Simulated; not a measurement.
# GaSb (F-43m): thermal expansion under pressure

Aim: how pressure changes the thermal expansion of GaSb.

Method: DFT RPBE, scalar-relativistic, plane waves, PAW.

This is a report of a sequence of runs, with most program output left out.

The database entry behind the starting cell differs from later determinations by our own check (about 0.4 % long), so it need not match the best structure at ambient conditions.

## Step 1: Starting point

Symmetry: F-43m, No. 216, cubic system. Conventional cell: a = 6.118 Å, b = 6.118 Å, c = 6.118 Å, α = 90.00°, β = 90.00°, γ = 90.00°. Ga has 4 Sb at 2.65 Å nearest. Sb has 4 Ga at 2.65 Å nearest. Farther neighbours are not listed.

## Step 2: Probe on a coarse mesh

Before spending time, one coarse run tells the gap and the pressure of the starting cell.

Contents of input.yaml:

```yaml
crystal:
  lattice:
    - [0.0, 3.059, 3.059]
    - [3.059, 0.0, 3.059]
    - [3.059, 3.059, 0.0]
  atoms:
    - { symbol: Ga, position: [0.0, 0.0, 0.0] }
    - { symbol: Sb, position: [0.25, 0.25, 0.25] }
kpoints:
  mp_grid: { grid: [6, 6, 6] }
hamiltonian:
  xc: rpbe
scf:
  occupations: { method: gaussian, width: 0.1 }
output:
  forces: true
  stress: true
  eigenvalues: true
```

Run with:

```console
> dft run input.yaml --threads 4 --pin off --max-ram 8192MiB --backend cpu --events-out ev --progress --plain --runs-dir out
```

Run time: 1.1 s. Hardware: 4 threads of Arm Neoverse V1, shared host; peak memory 0.33 GiB.

This step gave:

```
pressure          : 3.922 GPa
volume per atom   : 28.62 Å³
gap on the k-mesh : 0.1320 eV
```

The start is under 3.9 GPa at this level and looks like an insulator or semiconductor on this mesh.

## Step 3: Finding the static equilibrium

The vibrations must be taken about the equilibrium of this functional, not about the starting cell, so the structure is relaxed.

input.yaml, the sections that differ from step 2:

```yaml
kpoints:
  mp_grid: { grid: [10, 10, 10] }
scf:
  occupations: { method: gaussian, width: 0.01 }
output:
  forces: true
  stress: true
  eigenvalues: true
  write_density: true
  write_potential: true
  elf: true
  volumetric_format: npy
relax:
  adjacent_minimum: "off"
  f_tol: 0.005
  max_steps: 80
  cell: { stress_tol: 0.05 }
# crystal, hamiltonian: as in step 2
```

Run time: 7.6 s. Hardware: 4 threads; peak memory 0.43 GiB; 29 s of CPU time.

Relaxation path:

```csv
step,energy less that of the first step (eV),largest force component (eV/Å),pressure (GPa),volume (Å³)
1,0.0000,0.0000,3.89,57.25
2,-0.0504,0.0000,-0.69,63.19
3,-0.0531,0.0000,-0.10,62.21
4,-0.0532,0.0000,-0.01,62.07
5*,-0.0541,0.0000,-0.02,62.07
```

Relaxation steps marked * repeat the geometry before them on a plane-wave basis chosen anew for their cell, so energy and pressure can jump there.

The run keeps the 24 symmetry operations that it works with, so distortions that break them were not tested.

```csv
"conventional cell, symmetrised",before,after,change
a (Å),6.118,6.285,+2.7 %
b (Å),6.118,6.285,+2.7 %
c (Å),6.118,6.285,+2.7 %
volume (Å³/atom),28.62,31.03,+8.4 %
```

Final coordinates:

```xyz
2
Lattice="0.0000 3.1425 3.1425 3.1425 0.0000 3.1425 3.1425 3.1425 0.0000" Properties=species:S:1:pos:R:3 pbc="T T T"
Ga    0.0000    0.0000    0.0000
Sb    1.5712    1.5712    1.5712
```

Numbers from this step:

- pressure: -0.01601 GPa
- volume per atom: 31.03 Å³
- gap on the k-mesh: 0 eV

ELF in the ac plane of a cell with a along [110], b along [-110] and c along [001] of the cube at fractional y = 0.500, with atoms of Ga and Sb within 0.2 Å of it. It is the smooth field of the valence electrons, not physical close to the nuclei.

Values, 9 rows by 16 columns, each cell a mean:
```
0.17 0.09 0.03 0.02 0.02 0.02 0.07 0.15 0.17 0.09 0.03 0.02 0.02 0.02 0.07 0.15
0.01 0.02 0.04 0.09 0.10 0.06 0.02 0.01 0.01 0.02 0.04 0.09 0.10 0.06 0.02 0.01
0.01 0.06 0.19 0.28 0.29 0.22 0.09 0.02 0.01 0.06 0.19 0.28 0.29 0.22 0.09 0.02
0.11 0.20 0.27 0.20 0.18 0.26 0.24 0.13 0.11 0.20 0.27 0.20 0.18 0.26 0.24 0.13
0.47 0.52 0.31 0.09 0.08 0.24 0.48 0.49 0.47 0.52 0.31 0.09 0.08 0.24 0.48 0.49
0.29 0.51 0.56 0.28 0.24 0.47 0.59 0.34 0.29 0.51 0.56 0.28 0.24 0.47 0.59 0.34
0.02 0.28 0.56 0.38 0.32 0.56 0.38 0.06 0.02 0.28 0.56 0.38 0.32 0.56 0.38 0.06
0.20 0.37 0.43 0.16 0.10 0.37 0.41 0.24 0.20 0.37 0.43 0.16 0.10 0.37 0.41 0.24
0.46 0.41 0.20 0.03 0.02 0.13 0.36 0.46 0.46 0.41 0.20 0.03 0.02 0.13 0.36 0.46
```
Columns run along a (8.9 Å), rows up along c (6.3 Å), edges of the conventional cell, whose origin can differ from the input's. Atoms in or near the plane, at fractional coordinates: Ga at (0.75, 0.50), Ga at (0.25, 0.50), Sb at (0.50, 0.25), Sb at (0.00, 0.25).

Electrostatic potential energy in the ac plane of a cell with a along [110], b along [-110] and c along [001] of the cube at fractional y = 0.500, with atoms of Ga and Sb within 0.2 Å of it. With pseudopotentials it is smooth inside the atoms' cores, unlike the true potential.

Values in eV, 9 rows by 16 columns, each cell a mean:
```
 10  10  10  10  10  10  10  10  10  10  10  10  10  10  10  10
 10  10  10  10  10  10  10  10  10  10  10  10  10  10  10  10
 10  10   9   7   6   8  10  10  10  10   9   7   6   8  10  10
 10   9   2 -11 -13  -3   8  10  10   9   2 -11 -13  -3   8  10
  7   7  -5 -16 -16 -10   6   7   7   7  -5 -16 -16 -10   6   7
-14  -4   2  -7  -8   0   0 -12 -14  -4   2  -7  -8   0   0 -12
-19 -16   3   8   8   6 -10 -19 -19 -16   3   8   8   6 -10 -19
-18  -9   6  10  10   8  -4 -17 -18  -9   6  10  10   8  -4 -17
  3   7   9  10  10  10   8   4   3   7   9  10  10  10   8   4
```
Columns run along a (8.9 Å; values clipped at the 3rd and 97th percentile), rows up along c (6.3 Å), edges of the conventional cell, whose origin can differ from the input's. Atoms in or near the plane, at fractional coordinates: Ga at (0.75, 0.50), Ga at (0.25, 0.50), Sb at (0.50, 0.25), Sb at (0.00, 0.25).

Valence density in the ac plane of a cell with a along [110], b along [-110] and c along [001] of the cube at fractional y = 0.500, with atoms of Ga and Sb within 0.2 Å of it. It is the smooth field of the valence electrons, not physical close to the nuclei.

Values in e/Å³, 9 rows by 16 columns, each cell a mean:
```
 0  0  0  0  0  0  0  0  0  0  0  0  0  0  0  0
 0  0  0  0  0  0  0  0  0  0  0  0  0  0  0  0
 0  0  0  0  0  0  0  0  0  0  0  0  0  0  0  0
 0  0  0  2  3  0  0  0  0  0  0  2  3  0  0  0
 0  0  1 12 21  1  0  0  0  0  1 12 21  1  0  0
 2  1  0  1  1  0  0  1  2  1  0  1  1  0  0  1
13  2  0  0  0  0  1  9 13  2  0  0  0  0  1  9
 4  1  0  0  0  0  0  3  4  1  0  0  0  0  0  3
 0  0  0  0  0  0  0  0  0  0  0  0  0  0  0  0
```
Columns run along a (8.9 Å), rows up along c (6.3 Å), edges of the conventional cell, whose origin can differ from the input's. Atoms in or near the plane, at fractional coordinates: Ga at (0.75, 0.50), Ga at (0.25, 0.50), Sb at (0.50, 0.25), Sb at (0.00, 0.25).

The relaxation ends with a pressure of -0.02 GPa.

## Step 4: A second relaxation

The relaxation is run once more from where the first one ended, as the script does after a large change of volume or of the gap, with mesh and occupations reviewed.

input.yaml, the sections that differ from step 3:

```yaml
crystal:
  lattice:
    - [0.0, 3.1424865943, 3.1424865943]
    - [3.1424865943, 0.0, 3.1424865943]
    - [3.1424865943, 3.1424865943, 0.0]
  atoms:
    - { symbol: Ga, position: [0.0, 0.0, 0.0] }
    - { symbol: Sb, position: [0.25, 0.25, 0.25] }
kpoints:
  mp_grid: { grid: [12, 12, 12] }
scf:
  occupations: { method: gaussian, width: 0.1 }
# hamiltonian, output, relax: as in step 3
```

It took 5.3 s on 4 threads; peak memory 0.45 GiB; 20 s of CPU time.

Little changed from the start: no atom moved by 0.005 Å and no cell edge by 0.1 %.

This step gave:

| Quantity | Value |
| --- | --- |
| pressure | -0.01861 GPa |

Electrostatic potential energy in the ac plane of a cell with a along [110], b along [-110] and c along [001] of the cube at fractional y = 0.000, with atoms of Ga and Sb within 0.2 Å of it. With pseudopotentials it is smooth inside the atoms' cores, unlike the true potential.

Values in eV, 9 rows by 16 columns, each cell a mean:
```
-15  -6   4   0  -2   3  -2 -14 -15  -6   4   0  -2   3  -2 -14
  2   5  -7 -19 -19 -12   4   3   2   5  -7 -19 -19 -12   4   3
  9   7  -9 -19 -19 -15   4   9   9   7  -9 -19 -19 -15   4   9
 10   9   3  -7  -8   0   8  10  10   9   3  -7  -8   0   8  10
 10  10  10   9   8   9  10  10  10  10  10   9   8   9  10  10
 10  10  10  10  10  10  10  10  10  10  10  10  10  10  10  10
  9  10  10  10  10  10  10   9   9  10  10  10  10  10  10   9
 -3   4   9  10  10  10   6  -1  -3   4   9  10  10  10   6  -1
-16  -9   6   9   9   8  -3 -16 -16  -9   6   9   9   8  -3 -16
```
Columns run along a (8.9 Å; values clipped at the 3rd and 97th percentile), rows up along c (6.3 Å), edges of the conventional cell, whose origin can differ from the input's. Atoms in or near the plane, at fractional coordinates: Ga at (0.50, 0.00), Ga at (0.00, 0.00), Sb at (0.75, 0.75), Sb at (0.25, 0.75).

Valence density in the ac plane of a cell with a along [110], b along [-110] and c along [001] of the cube at fractional y = 0.000, with atoms of Ga and Sb within 0.2 Å of it. It is the smooth field of the valence electrons, not physical close to the nuclei.

Values in e/Å³, 9 rows by 16 columns, each cell a mean:
```
 9  1  0  0  0  0  0  5  9  1  0  0  0  0  0  5
 0  0  1  5  7  1  0  0  0  0  1  5  7  1  0  0
 0  0  1  7 11  1  0  0  0  0  1  7 11  1  0  0
 0  0  0  1  1  0  0  0  0  0  0  1  1  0  0  0
 0  0  0  0  0  0  0  0  0  0  0  0  0  0  0  0
 0  0  0  0  0  0  0  0  0  0  0  0  0  0  0  0
 0  0  0  0  0  0  0  0  0  0  0  0  0  0  0  0
 0  0  0  0  0  0  0  0  0  0  0  0  0  0  0  0
16  1  0  0  0  0  0  9 16  1  0  0  0  0  0  9
```
Columns run along a (8.9 Å), rows up along c (6.3 Å), edges of the conventional cell, whose origin can differ from the input's. Atoms in or near the plane, at fractional coordinates: Ga at (0.50, 0.00), Ga at (0.00, 0.00), Sb at (0.75, 0.75), Sb at (0.25, 0.75).

ELF in the ac plane of a cell with a along [110], b along [-110] and c along [001] of the cube at fractional y = 0.000, with atoms of Ga and Sb within 0.2 Å of it. It is the smooth field of the valence electrons, not physical close to the nuclei.

Ten even steps from '_' (0.00) to '@' (0.66), each cell a mean:
```
__..==##@@%%##%%@@##==..____--++@@%%####@@@@++--__
::--**@@%%**++**%%@@**--::--==%%@@##++++##@@%%==--
==++@@@@++--..--++@@@@++====##@@##==::::==##@@##==
==##@@##--______--##@@**==++%%%%++..____::++%%%%++
::++##**--______--**##++::--**##++..____::++##**--
..--****++::..::++****::....==##++==::::==**##==..
__..==****++++++****==..____::++****++++****++::__
____::==**######**==::______..--**########**--..__
______..--++++++--..__________..::==++++==::..____
________....::....________________..::::..________
__________________________________________________
....__________________........________________....
----..______________::------::..____________..::--
====--::__________::--========::..________..--====
--====--..______..--====----==--::..____..::--==--
..::--==--::::::--==--::..::--====::::::--====--..
::..--++****++****++--..::__::==****++++****==::__
```
Columns run along a (8.9 Å), rows up along c (6.3 Å), edges of the conventional cell, whose origin can differ from the input's. Atoms in or near the plane, at fractional coordinates: Ga at (0.50, 0.00), Ga at (0.00, 0.00), Sb at (0.75, 0.75), Sb at (0.25, 0.75).

## Step 5: Tight relaxation

The thresholds are tightened for a last relaxation ahead of the phonons, and where mesh or smearing change with them the cell follows.

input.yaml, the sections that differ from step 4:

```yaml
scf:
  occupations: { method: methfessel_paxton, width: 0.2 }
output:
  forces: true
  stress: true
  eigenvalues: true
relax:
  adjacent_minimum: "off"
  f_tol: 0.001
  max_steps: 60
  cell: { stress_tol: 0.01 }
# crystal, kpoints, hamiltonian: as in step 4
```

Run time: 7.1 s. Hardware: 4 threads; peak memory 0.45 GiB; 27 s of CPU time.

Little changed from the start: no atom moved by 0.005 Å and no cell edge by 0.1 %.

This step gave:

```
pressure        : 0.006936 GPa
volume per atom : 31.01 Å³
```

The residual pressure is 0.0069 GPa, small enough for phonons.

## Step 6: A faulty attempt

This input was changed on purpose, to see how the program answers.

Contents of input.yaml:

```yaml
crystal:
  lattice:
    - [0.0, 3.1417543259, 3.1417543259]
    - [3.1417543259, 0.0, 3.1417543259]
    - [3.1417543259, 3.1417543259, 0.0]
  atoms:
    - { symbol: Ga, position: [0.0, 0.0, 0.0] }
    - { symbol: Sb, position: [0.25, 0.25, 0.25] }
kpoints:
  mp_grid: { grid: [12, 12, 12] }
hamiltonian:
  xc: rpbe
scf:
  occupations: { method: methfessel_paxton, width: 0.2 }
  max_iter: 80
output:
  eigenvalues: true
phonons:
  supercell: [2, 2, 2]
  qmesh: [4, 4, 4]
  thermal_expansion: {}
```

Wall time 0.02 s (4 threads); peak memory 0.031 GiB.

The input was rejected at the start.

The program's message: “Error: invalid value for `phonons.qmesh`: set beside supercell — each asks for the run's force constants: supercell solves them in one diagonal repeat, and qmesh at the wavevectors of a mesh, each in …”

The fault put into the input: a supercell and a q mesh together.

## Step 7: Relaxation under pressure, pressure 5 GPa

The study at pressure needs a start near its own equilibrium, so the cell is first relaxed to that pressure.

input.yaml, the sections that differ from step 6:

```yaml
scf:
  occupations: { method: methfessel_paxton, width: 0.2 }
output:
  forces: true
  stress: true
  eigenvalues: true
relax:
  adjacent_minimum: "off"
  f_tol: 0.001
  max_steps: 60
  cell: { stress_tol: 0.05, p_target: 5.0 }
# crystal, kpoints, hamiltonian: as in step 6
# phonons: removed
```

Run time: 11 s. Hardware: 4 threads; peak memory 0.46 GiB; 42 s of CPU time.

Relaxation path:

```csv
step,energy less that of the first step (eV),largest force component (eV/Å),pressure (GPa),volume (Å³)
1,0.0000,0.0000,0.01,62.02
2,0.1995,0.0000,8.65,53.39
3,0.0665,0.0000,4.45,56.72
4,0.0804,0.0000,4.97,56.24
5*,0.0819,0.0000,4.97,56.24
```

Relaxation steps marked * repeat the geometry before them on a plane-wave basis chosen anew for their cell, so energy and pressure can jump there.

The run keeps the 24 symmetry operations that it works with, so distortions that break them were not tested.

```csv
"conventional cell, symmetrised",before,after,change
a (Å),6.284,6.082,-3.2 %
b (Å),6.284,6.082,-3.2 %
c (Å),6.284,6.082,-3.2 %
volume (Å³/atom),31.01,28.12,-9.3 %
```

The relaxed structure:

```xyz
2
Lattice="0.0000 3.0410 3.0410 3.0410 0.0000 3.0410 3.0410 3.0410 0.0000" Properties=species:S:1:pos:R:3 pbc="T T T"
Ga    0.0000    0.0000    0.0000
Sb    1.5205    1.5205    1.5205
```

This step gave:

```yaml
pressure: 4.973 GPa
volume_per_atom: 28.12 Å³
gap_on_the_k_mesh: 0.2603 eV
```

For the pressure, step 5 gave 0.00694 GPa; this run, with relaxing cell and atoms and pressure 5 GPa, gives 4.97 GPa.

## Step 8: The quasi-harmonic study, pressure 5 GPa

The study relaxes the crystal at several strains, solves the phonons on some of them and minimises the free energy at each temperature (static energy, vibrations, the electrons in a metal, and PV under a set pressure); the q-mesh sets how far the force constants reach.

Contents of input.yaml:

```yaml
crystal:
  lattice:
    - [0.0, 3.0409566863, 3.0409566863]
    - [3.0409566863, 0.0, 3.0409566863]
    - [3.0409566863, 3.0409566863, 0.0]
  atoms:
    - { symbol: Ga, position: [0.0, 0.0, 0.0] }
    - { symbol: Sb, position: [0.25, 0.25, 0.25] }
kpoints:
  mp_grid: { grid: [12, 12, 12] }
hamiltonian:
  xc: rpbe
scf:
  occupations: { method: fixed }
output:
  eigenvalues: true
phonons:
  method: dfpt
  qmesh: [4, 4, 4]
  temperatures: { t_max: 800.0, t_step: 50 }
  thermal_expansion: { pressure: 5.0 }
```

Elapsed: 47 min, on 4 threads; peak memory 4.7 GiB.

The run was cut off at its time limit.

The program's message: “Warning: rende”

## Step 9: Relaxation under pressure, pressure 20 GPa

Contents of input.yaml:

```yaml
crystal:
  lattice:
    - [0.0, 3.1417543259, 3.1417543259]
    - [3.1417543259, 0.0, 3.1417543259]
    - [3.1417543259, 3.1417543259, 0.0]
  atoms:
    - { symbol: Ga, position: [0.0, 0.0, 0.0] }
    - { symbol: Sb, position: [0.25, 0.25, 0.25] }
kpoints:
  mp_grid: { grid: [12, 12, 12] }
hamiltonian:
  xc: rpbe
scf:
  occupations: { method: methfessel_paxton, width: 0.2 }
output:
  forces: true
  stress: true
  eigenvalues: true
relax:
  adjacent_minimum: "off"
  f_tol: 0.001
  max_steps: 60
  cell: { stress_tol: 0.05, p_target: 20.0 }
```

Elapsed: 16 s, on 4 threads; peak memory 0.46 GiB; 62 s of CPU time.

The steps of the relaxation:

```csv
step,energy less that of the first step (eV),largest force component (eV/Å),pressure (GPa),volume (Å³)
1,0.0000,0.0000,0.01,62.02
2,0.1995,0.0000,8.65,53.39
3,0.9830,0.0000,25.81,45.59
4,0.6530,0.0000,19.15,47.96
5,0.6916,0.0000,19.95,47.65
6*,0.6948,0.0000,19.92,47.65
7,0.6985,0.0000,20.00,47.62
8*,0.6985,0.0000,20.00,47.62
```

Relaxation steps marked * repeat the geometry before them on a plane-wave basis chosen anew for their cell, so energy and pressure can jump there.

The run keeps the 24 symmetry operations that it works with, so distortions that break them were not tested.

```csv
"conventional cell, symmetrised",before,after,change
a (Å),6.284,5.754,-8.4 %
b (Å),6.284,5.754,-8.4 %
c (Å),6.284,5.754,-8.4 %
volume (Å³/atom),31.01,23.81,-23.2 %
```

The relaxed structure:

```xyz
2
Lattice="0.0000 2.8768 2.8768 2.8768 0.0000 2.8768 2.8768 2.8768 0.0000" Properties=species:S:1:pos:R:3 pbc="T T T"
Ga    0.0000    0.0000    0.0000
Sb    1.4384    1.4384    1.4384
```

This step gave:

```yaml
pressure: 20.00 GPa
volume_per_atom: 23.81 Å³
gap_on_the_k_mesh: 0.6153 eV
```

Between step 7 and this run (pressure 20 GPa) the value for the pressure moves from 4.97 GPa to 20.0 GPa (+302 %).

## Step 10: The quasi-harmonic study, pressure 20 GPa

Contents of input.yaml:

```yaml
crystal:
  lattice:
    - [0.0, 2.8767844206, 2.8767844206]
    - [2.8767844206, 0.0, 2.8767844206]
    - [2.8767844206, 2.8767844206, 0.0]
  atoms:
    - { symbol: Ga, position: [0.0, 0.0, 0.0] }
    - { symbol: Sb, position: [0.25, 0.25, 0.25] }
kpoints:
  mp_grid: { grid: [12, 12, 12] }
hamiltonian:
  xc: rpbe
scf:
  occupations: { method: fixed }
output:
  eigenvalues: true
phonons:
  method: dfpt
  qmesh: [4, 4, 4]
  temperatures: { t_max: 800.0, t_step: 50 }
  thermal_expansion: { pressure: 20.0 }
```

Run time: 11 min. Hardware: 4 threads; peak memory 4.1 GiB.

The run ended with an error.

The program's message: “vibrations stand at or below zero in cell 4 (0.594 modes a cell, the lowest at -38.9 cm⁻¹): the crystal is at no minimum there, or its k-points are too few: type the crystal that it becomes, another p …”

(Continued in part 2 of 2.)

[Logs are printed without paths, hosts, clocks, repeated set-up lines and the standing remarks that a program may print on its own settings, such as how far it seeks lower states.]

[Hosts, paths, dates, database ids (printed as entryN), source tags and the programs' standing remarks are cut or masked in the printed files.]

[A step with changed settings may run another functional than the one named; its input shows which.]

[Pressures of single members of a volume series are the stress at the run's cutoff; with an incomplete basis they can lie off −dE/dV of the same runs, and they are not shown converged.]
